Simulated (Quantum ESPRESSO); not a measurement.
# SiC (Moissanite 3C): what a setting does to the phonons, part 5 of 8

Aim: how the phonons of SiC (Moissanite 3C) move with one setting, and at what cost.

Quantum ESPRESSO 7.5; DFT LDA, scalar-relativistic, plane waves, PseudoDojo norm-conserving pseudopotentials.

So far. Step 19 (The series together: ecutwfc): The optical modes lie up to 12.3 cm⁻¹ from the reference run of the series, and 0.04 cm⁻¹ in the run next to it. These are the frequencies of ph.x before the sum rule. Step 30 (Linear response at Γ, k mesh 12×12×12): The highest optical mode without the LO-TO term lies at 798.3 cm⁻¹, -0.1 from the run before. The relaxed cell has a = 4.325 Å (conventional setting).

## (31) Self-consistent run for the response, k mesh 16×16×16

Input file scf.in:

```
&CONTROL
  calculation = 'scf'
  prefix      = 'x'
  outdir      = './tmp'
  pseudo_dir  = './pseudo'
  tprnfor     = .true.
  tstress     = .true.
/
&SYSTEM
  ibrav       = 0
  nat         = 2
  ntyp        = 2
  ecutwfc     = 82.0
  occupations = 'fixed'
  nbnd        = 6
/
&ELECTRONS
  conv_thr         = 1.0d-12
  mixing_beta      = 0.7
  electron_maxstep = 100
/
ATOMIC_SPECIES
 Si     28.0850  Si.upf
 C      12.0110  C.upf
CELL_PARAMETERS angstrom
    -2.162620712    0.000000000    2.162620712
     0.000000000    2.162620712    2.162620712
    -2.162620712    2.162620712    0.000000000
ATOMIC_POSITIONS crystal
 Si     0.000000000   0.000000000   0.000000000
 C      0.250000000   0.250000000   0.250000000
K_POINTS automatic
 16 16 16 0 0 0
```

Command:

```bash
> OMP_NUM_THREADS=1 mpirun -n 4 pw.x -nk 4 -in scf.in > scf.out
```

The log of the run:

```text
[banners, grids, parts of the stress and lines that vanish by symmetry left out]
[banner, memory and clock lines left out]
Program PWSCF v.7.5

[...]
kinetic-energy cutoff     =      82.0000  Ry
     charge density cutoff     =     328.0000  Ry
     scf convergence threshold =      1.0E-12
[...]
Exchange-correlation= SLA  PW   NOGX NOGC
                           (   1   4   0   0   0   0   0)
[...]
24 Sym. Ops. (no inversion) found
[...]
number of k points=   145
[...]
c_bands:  1 eigenvalues not converged
     c_bands:  1 eigenvalues not converged
[...]
End of self-consistent calculation
[...]
highest occupied, lowest unoccupied level (ev):     9.5377   10.8482
!    total energy              =     -20.63379551 Ry
[...]
convergence has been achieved in  17 iterations
[...]
atom    1 type  1   force =     0.00000000    0.00000000    0.00000000
     atom    2 type  2   force =     0.00000000    0.00000000   -0.00000000
     Total force =     0.000000     Total SCF correction =     0.000000
[...]
total   stress  (Ry/bohr**3)                   (kbar)     P=       -0.16
[...]
XML data file, charge density, pseudopotentials, collected wavefunctions
```

Wall time 8.7 s (4 MPI ranks of Intel Xeon 6975P-C (Granite Rapids), shared host); 34 s of CPU time.

## (32) Linear response at Γ, k mesh 16×16×16

It starts from a fresh copy of the ground state of step 31.

Input file ph.in:

```
phonons
&INPUTPH
  prefix = 'x'
  outdir = './tmp'
  fildyn = 's.dyn'
  tr2_ph = 1.0d-18
  epsil  = .true.
/
0.000000000000 0.000000000000 0.000000000000
```

Command:

```bash
> OMP_NUM_THREADS=1 mpirun -n 4 ph.x -nk 4 -in ph.in > ph.out
```

The log of the run:

```text
[banners, grids, parts of the stress and lines that vanish by symmetry left out]
[banner, memory and clock lines left out]
Program PHONON v.7.5

[...]
Exchange-correlation= PW
                           (   1   4   0   0   0   0   0)
[...]
kinetic-energy cut-off    =      82.0000  Ry
     charge density cut-off    =     328.0000  Ry
     convergence threshold     =      1.0E-18
[...]
Exchange-correlation= PW
                           (   1   4   0   0   0   0   0)
[...]
q = (   0.0000000   0.0000000   0.0000000 )
     25 Sym.Ops. (with q -> -q+G )
     G cutoff =  277.5253  (  13731 G-vectors)     FFT grid: ( 36, 36, 36)
     number of k points=   145
[...]
Mode symmetry, T_d (-43m)  point group:
[...]
Dielectric constant
[...]
End of electric fields calculation
          Dielectric constant in cartesian axis
          (       6.869244693      -0.000000000       0.000000000 )
[...]
Ey  (       -0.00000        2.72253        0.00000 )
      Ez  (        0.00000       -0.00000        2.72253 )
           atom    2  C     Mean Z*:       -2.72251
      Ex  (       -2.72251       -0.00000       -0.00000 )
      Ey  (       -0.00000       -2.72251       -0.00000 )
      Ez  (       -0.00000       -0.00000       -2.72251 )
          Effective charges Sum: Mean:        0.00002
[...]
Effective charges (d Force / dE) in cartesian axis with asr applied:
           atom    1  Si    Mean Z*:        2.72252
[...]
atom    2  C     Mean Z*:       -2.72252
[...]
q = (    0.000000000   0.000000000   0.000000000 )
[...]
freq (    1) =      -0.022992 [THz] =      -0.766945 [cm-1]
     freq (    2) =      -0.022992 [THz] =      -0.766945 [cm-1]
     freq (    3) =      -0.022992 [THz] =      -0.766945 [cm-1]
     freq (    4) =      23.933106 [THz] =     798.322494 [cm-1]
     freq (    5) =      23.933106 [THz] =     798.322494 [cm-1]
     freq (    6) =      23.933106 [THz] =     798.322494 [cm-1]
[...]
Mode symmetry, T_d (-43m)  point group:
     freq (   1-   3) =         -0.8  [cm-1]   --> T_2  G_15 P_4   I+R
     freq (   4-   6) =        798.3  [cm-1]   --> T_2  G_15 P_4   I+R
```

Elapsed: 57 s, on 4 MPI ranks.

The highest optical mode without the LO-TO term lies at 798.3 cm⁻¹, +0.0 from the run before.

## (33) The series together: k divisions

No sum rule. Series, by row:

| k divisions (longest) | mode 1 (cm⁻¹) | mode 2 (cm⁻¹) | mode 3 (cm⁻¹) | mode 4 (cm⁻¹) | mode 5 (cm⁻¹) | mode 6 (cm⁻¹) | mean ε∞ | pressure (GPa) | CPU time (s) |
| --- | --- | --- | --- | --- | --- | --- | --- | --- | --- |
| 2 | -0.88 | -0.88 | -0.88 | 813 | 813 | 813 | 20.45 | 8.7 | 20.8 |
| 3 | -1.59 | -1.59 | -1.59 | 805 | 805 | 805 | 11.97 | 1.58 | 21.4 |
| 4 | 1.2 | 1.2 | 1.2 | 801 | 801 | 801 | 9.313 | 0.4 | 27.2 |
| 6 | -0.51 | -0.51 | -0.51 | 798.7 | 798.7 | 798.7 | 7.465 | 0.03 | 44.8 |
| 8 | -0.94 | -0.94 | -0.94 | 798.4 | 798.4 | 798.4 | 7.021 | -0.01 | 64.2 |
| 12 | -1.11 | -1.11 | -1.11 | 798.3 | 798.3 | 798.3 | 6.878 | -0.02 | 131.6 |
| 16 | -0.77 | -0.77 | -0.77 | 798.3 | 798.3 | 798.3 | 6.869 | -0.02 | 258.3 |

Shifts of the modes along the series. The frequency less that of the tightest run, optical mode 1 by k divisions:

| k divisions | frequency less that of the tightest run, optical mode 1 (cm⁻¹) |
| --- | --- |
| 2.00 | 14.6 |
| 3.00 | 6.7 |
| 4.00 | 2.66 |
| 6.00 | 0.4 |
| 8.00 | 0.07 |
| 12.00 | 0 |
| 16.00 | 0 |

The optical modes lie up to 14.6 cm⁻¹ from the reference run of the series, and 0.00 cm⁻¹ in the run next to it. These are the frequencies of ph.x before the sum rule.

## (34) Self-consistent run for the response, ecutrho 328 Ry

Edit scf.in of step 31 so:

```diff
@@ -32,2 +32,2 @@
 K_POINTS automatic
- 16 16 16 0 0 0
+ 12 12 12 0 0 0
```

Command:

```bash
> OMP_NUM_THREADS=1 mpirun -n 4 pw.x -nk 4 -in scf.in > scf.out
```

The log of the run:

```text
[banners, grids, parts of the stress and lines that vanish by symmetry left out]
[banner, memory and clock lines left out]
Program PWSCF v.7.5

[...]
kinetic-energy cutoff     =      82.0000  Ry
     charge density cutoff     =     328.0000  Ry
     scf convergence threshold =      1.0E-12
[...]
Exchange-correlation= SLA  PW   NOGX NOGC
                           (   1   4   0   0   0   0   0)
[...]
24 Sym. Ops. (no inversion) found
[...]
number of k points=    72
[...]
c_bands:  1 eigenvalues not converged
[...]
End of self-consistent calculation
[...]
highest occupied, lowest unoccupied level (ev):     9.5377   10.8482
!    total energy              =     -20.63379392 Ry
[...]
convergence has been achieved in  13 iterations
[...]
atom    1 type  1   force =     0.00000000    0.00000000   -0.00000000
     atom    2 type  2   force =    -0.00000000   -0.00000000    0.00000000
     Total force =     0.000000     Total SCF correction =     0.000000
[...]
total   stress  (Ry/bohr**3)                   (kbar)     P=       -0.16
[...]
XML data file, charge density, pseudopotentials, collected wavefunctions
```

The job ended after 4.5 s (4 MPI ranks).

## (35) Zone-centre response, ecutrho 328 Ry

The density cutoff sets the real-space grid. Four times the wave cutoff is exact for the density of norm-conserving files; finer grids help exchange and correlation, core corrections and augmentation charges.

It starts from a fresh copy of the ground state of step 34.

ph.in is that of step 32.

Command:

```bash
> OMP_NUM_THREADS=1 mpirun -n 4 ph.x -nk 4 -in ph.in > ph.out
```

The log of the run:

```text
[banners, grids, parts of the stress and lines that vanish by symmetry left out]
[banner, memory and clock lines left out]
Program PHONON v.7.5

[...]
Exchange-correlation= PW
                           (   1   4   0   0   0   0   0)
[...]
kinetic-energy cut-off    =      82.0000  Ry
     charge density cut-off    =     328.0000  Ry
     convergence threshold     =      1.0E-18
[...]
Exchange-correlation= PW
                           (   1   4   0   0   0   0   0)
[...]
q = (   0.0000000   0.0000000   0.0000000 )
     25 Sym.Ops. (with q -> -q+G )
     G cutoff =  277.5253  (  13731 G-vectors)     FFT grid: ( 36, 36, 36)
     number of k points=    72
[...]
Mode symmetry, T_d (-43m)  point group:
[...]
Dielectric constant
[...]
End of electric fields calculation
          Dielectric constant in cartesian axis
          (       6.878381810      -0.000000000      -0.000000000 )
[...]
Ey  (        0.00000        2.72210        0.00000 )
      Ez  (        0.00000       -0.00000        2.72210 )
           atom    2  C     Mean Z*:       -2.72355
      Ex  (       -2.72355       -0.00000       -0.00000 )
      Ey  (       -0.00000       -2.72355        0.00000 )
      Ez  (       -0.00000        0.00000       -2.72355 )
          Effective charges Sum: Mean:       -0.00145
[...]
Effective charges (d Force / dE) in cartesian axis with asr applied:
           atom    1  Si    Mean Z*:        2.72283
[...]
atom    2  C     Mean Z*:       -2.72283
[...]
q = (    0.000000000   0.000000000   0.000000000 )
[...]
freq (    1) =      -0.033349 [THz] =      -1.112402 [cm-1]
     freq (    2) =      -0.033349 [THz] =      -1.112402 [cm-1]
     freq (    3) =      -0.033349 [THz] =      -1.112402 [cm-1]
     freq (    4) =      23.933136 [THz] =     798.323485 [cm-1]
     freq (    5) =      23.933136 [THz] =     798.323485 [cm-1]
     freq (    6) =      23.933136 [THz] =     798.323485 [cm-1]
[...]
Mode symmetry, T_d (-43m)  point group:
     freq (   1-   3) =         -1.1  [cm-1]   --> T_2  G_15 P_4   I+R
     freq (   4-   6) =        798.3  [cm-1]   --> T_2  G_15 P_4   I+R
```

Elapsed: 29 s, on 4 MPI ranks.

The highest optical mode without the LO-TO term lies at 798.3 cm⁻¹.

## (36) Ground state, ecutrho 492 Ry

Edit scf.in of step 34 so:

```diff
@@ -13,2 +13,3 @@
   ecutwfc     = 82.0
+  ecutrho     = 492.0
   occupations = 'fixed'
```

Command:

```bash
> OMP_NUM_THREADS=1 mpirun -n 4 pw.x -nk 4 -in scf.in > scf.out
```

The log of the run:

```text
[banners, grids, parts of the stress and lines that vanish by symmetry left out]
[banner, memory and clock lines left out]
Program PWSCF v.7.5

[...]
kinetic-energy cutoff     =      82.0000  Ry
     charge density cutoff     =     492.0000  Ry
     scf convergence threshold =      1.0E-12
[...]
Exchange-correlation= SLA  PW   NOGX NOGC
                           (   1   4   0   0   0   0   0)
[...]
24 Sym. Ops. (no inversion) found
[...]
number of k points=    72
[...]
c_bands:  1 eigenvalues not converged
[...]
End of self-consistent calculation
[...]
highest occupied, lowest unoccupied level (ev):     9.5377   10.8482
!    total energy              =     -20.63379392 Ry
[...]
convergence has been achieved in  13 iterations
[...]
atom    1 type  1   force =     0.00000000   -0.00000000    0.00000000
     atom    2 type  2   force =     0.00000000   -0.00000000   -0.00000000
     Total force =     0.000000     Total SCF correction =     0.000000
[...]
total   stress  (Ry/bohr**3)                   (kbar)     P=       -0.16
[...]
XML data file, charge density, pseudopotentials, collected wavefunctions
```

Elapsed: 4.5 s, on 4 MPI ranks.

## (37) Linear response at Γ, ecutrho 492 Ry

It starts from a fresh copy of the ground state of step 36.

ph.in is that of step 35.

Command:

```bash
> OMP_NUM_THREADS=1 mpirun -n 4 ph.x -nk 4 -in ph.in > ph.out
```

The log of the run:

```text
[banners, grids, parts of the stress and lines that vanish by symmetry left out]
[banner, memory and clock lines left out]
Program PHONON v.7.5

[...]
Exchange-correlation= PW
                           (   1   4   0   0   0   0   0)
[...]
kinetic-energy cut-off    =      82.0000  Ry
     charge density cut-off    =     492.0000  Ry
     convergence threshold     =      1.0E-18
[...]
Exchange-correlation= PW
                           (   1   4   0   0   0   0   0)
[...]
q = (   0.0000000   0.0000000   0.0000000 )
     25 Sym.Ops. (with q -> -q+G )
     G cutoff =  416.2879  (  25125 G-vectors)     FFT grid: ( 45, 45, 45)
     G cutoff =  277.5253  (  13731 G-vectors)  smooth grid: ( 36, 36, 36)
     number of k points=    72
[...]
Mode symmetry, T_d (-43m)  point group:
[...]
Dielectric constant
[...]
End of electric fields calculation
          Dielectric constant in cartesian axis
[...]
Ey  (       -0.00000        2.72210        0.00000 )
      Ez  (       -0.00000        0.00000        2.72210 )
           atom    2  C     Mean Z*:       -2.72355
      Ex  (       -2.72355        0.00000       -0.00000 )
      Ey  (        0.00000       -2.72355        0.00000 )
      Ez  (       -0.00000        0.00000       -2.72355 )
          Effective charges Sum: Mean:       -0.00145
[...]
Effective charges (d Force / dE) in cartesian axis with asr applied:
           atom    1  Si    Mean Z*:        2.72283
[...]
atom    2  C     Mean Z*:       -2.72283
[...]
q = (    0.000000000   0.000000000   0.000000000 )
[...]
freq (    1) =      -0.033349 [THz] =      -1.112414 [cm-1]
     freq (    2) =      -0.033349 [THz] =      -1.112414 [cm-1]
     freq (    3) =      -0.033349 [THz] =      -1.112414 [cm-1]
     freq (    4) =      23.933136 [THz] =     798.323485 [cm-1]
     freq (    5) =      23.933136 [THz] =     798.323485 [cm-1]
     freq (    6) =      23.933136 [THz] =     798.323485 [cm-1]
[...]
Mode symmetry, T_d (-43m)  point group:
     freq (   1-   3) =         -1.1  [cm-1]   --> T_2  G_15 P_4   I+R
     freq (   4-   6) =        798.3  [cm-1]   --> T_2  G_15 P_4   I+R
```

Run time: 31 s. Hardware: 4 MPI ranks; 2 min of CPU time.

The highest optical mode without the LO-TO term lies at 798.3 cm⁻¹, +0.0 from the run before.

## (38) Self-consistent run for the response, ecutrho 656 Ry

Edit scf.in of step 36 so:

```diff
@@ -13,3 +13,3 @@
   ecutwfc     = 82.0
-  ecutrho     = 492.0
+  ecutrho     = 656.0
   occupations = 'fixed'
```

Command:

```bash
> OMP_NUM_THREADS=1 mpirun -n 4 pw.x -nk 4 -in scf.in > scf.out
```

The log of the run:

```text
[banners, grids, parts of the stress and lines that vanish by symmetry left out]
[banner, memory and clock lines left out]
Program PWSCF v.7.5

[...]
kinetic-energy cutoff     =      82.0000  Ry
     charge density cutoff     =     656.0000  Ry
     scf convergence threshold =      1.0E-12
[...]
Exchange-correlation= SLA  PW   NOGX NOGC
                           (   1   4   0   0   0   0   0)
[...]
24 Sym. Ops. (no inversion) found
[...]
number of k points=    72
[...]
c_bands:  1 eigenvalues not converged
[...]
End of self-consistent calculation
[...]
highest occupied, lowest unoccupied level (ev):     9.5377   10.8482
!    total energy              =     -20.63379392 Ry
[...]
convergence has been achieved in  13 iterations
[...]
atom    1 type  1   force =    -0.00000000    0.00000000   -0.00000000
     atom    2 type  2   force =     0.00000000   -0.00000000    0.00000000
     Total force =     0.000000     Total SCF correction =     0.000000
[...]
total   stress  (Ry/bohr**3)                   (kbar)     P=       -0.16
[...]
XML data file, charge density, pseudopotentials, collected wavefunctions
```

It took 4.8 s on 4 MPI ranks; 18 s of CPU time.

## (39) Linear response at Γ, ecutrho 656 Ry

It starts from a fresh copy of the ground state of step 38.

ph.in is that of step 37.

Command:

```bash
> OMP_NUM_THREADS=1 mpirun -n 4 ph.x -nk 4 -in ph.in > ph.out
```

The log of the run:

```text
[banners, grids, parts of the stress and lines that vanish by symmetry left out]
[banner, memory and clock lines left out]
Program PHONON v.7.5

[...]
Exchange-correlation= PW
                           (   1   4   0   0   0   0   0)
[...]
kinetic-energy cut-off    =      82.0000  Ry
     charge density cut-off    =     656.0000  Ry
     convergence threshold     =      1.0E-18
[...]
Exchange-correlation= PW
                           (   1   4   0   0   0   0   0)
[...]
q = (   0.0000000   0.0000000   0.0000000 )
     25 Sym.Ops. (with q -> -q+G )
     G cutoff =  555.0506  (  38781 G-vectors)     FFT grid: ( 48, 48, 48)
     G cutoff =  277.5253  (  13731 G-vectors)  smooth grid: ( 36, 36, 36)
     number of k points=    72
[...]
Mode symmetry, T_d (-43m)  point group:
[...]
Dielectric constant
[...]
End of electric fields calculation
          Dielectric constant in cartesian axis
[...]
Ey  (       -0.00000        2.72210        0.00000 )
      Ez  (        0.00000        0.00000        2.72210 )
           atom    2  C     Mean Z*:       -2.72355
      Ex  (       -2.72355       -0.00000       -0.00000 )
      Ey  (       -0.00000       -2.72355       -0.00000 )
      Ez  (       -0.00000        0.00000       -2.72355 )
          Effective charges Sum: Mean:       -0.00145
[...]
Effective charges (d Force / dE) in cartesian axis with asr applied:
           atom    1  Si    Mean Z*:        2.72283
[...]
atom    2  C     Mean Z*:       -2.72283
[...]
q = (    0.000000000   0.000000000   0.000000000 )
[...]
freq (    1) =      -0.033458 [THz] =      -1.116054 [cm-1]
     freq (    2) =      -0.033458 [THz] =      -1.116054 [cm-1]
     freq (    3) =      -0.033458 [THz] =      -1.116054 [cm-1]
     freq (    4) =      23.933136 [THz] =     798.323475 [cm-1]
     freq (    5) =      23.933136 [THz] =     798.323475 [cm-1]
     freq (    6) =      23.933136 [THz] =     798.323475 [cm-1]
[...]
Mode symmetry, T_d (-43m)  point group:
     freq (   1-   3) =         -1.1  [cm-1]   --> T_2  G_15 P_4   I+R
     freq (   4-   6) =        798.3  [cm-1]   --> T_2  G_15 P_4   I+R
```

The job ended after 32 s (4 MPI ranks).

The highest optical mode without the LO-TO term lies at 798.3 cm⁻¹, +0.0 from the run before.

## (40) Self-consistent run for the response, ecutrho 820 Ry

Edit scf.in of step 38 so:

```diff
@@ -13,3 +13,3 @@
   ecutwfc     = 82.0
-  ecutrho     = 656.0
+  ecutrho     = 820.0
   occupations = 'fixed'
```

Command:

```bash
> OMP_NUM_THREADS=1 mpirun -n 4 pw.x -nk 4 -in scf.in > scf.out
```

The log of the run:

```text
[banners, grids, parts of the stress and lines that vanish by symmetry left out]
[banner, memory and clock lines left out]
Program PWSCF v.7.5

[...]
kinetic-energy cutoff     =      82.0000  Ry
     charge density cutoff     =     820.0000  Ry
     scf convergence threshold =      1.0E-12
[...]
Exchange-correlation= SLA  PW   NOGX NOGC
                           (   1   4   0   0   0   0   0)
[...]
24 Sym. Ops. (no inversion) found
[...]
number of k points=    72
[...]
c_bands:  1 eigenvalues not converged
[...]
End of self-consistent calculation
[...]
highest occupied, lowest unoccupied level (ev):     9.5377   10.8482
!    total energy              =     -20.63379392 Ry
[...]
convergence has been achieved in  13 iterations
[...]
atom    1 type  1   force =     0.00000000    0.00000000    0.00000000
     atom    2 type  2   force =     0.00000000    0.00000000   -0.00000000
     Total force =     0.000000     Total SCF correction =     0.000000
[...]
total   stress  (Ry/bohr**3)                   (kbar)     P=       -0.16
[...]
XML data file, charge density, pseudopotentials, collected wavefunctions
```

It took 4.7 s on 4 MPI ranks.

[end of part 5 of 8]

[Host names and launcher messages were left out of these logs when they were recorded.]

[Logs are printed without paths, hosts, clocks, repeated set-up lines and the standing remarks that a program may print on its own settings, such as how far it seeks lower states.]

[Hosts, paths, dates, database ids (printed as entryN), source tags and the programs' standing remarks are cut or masked in the printed files.]
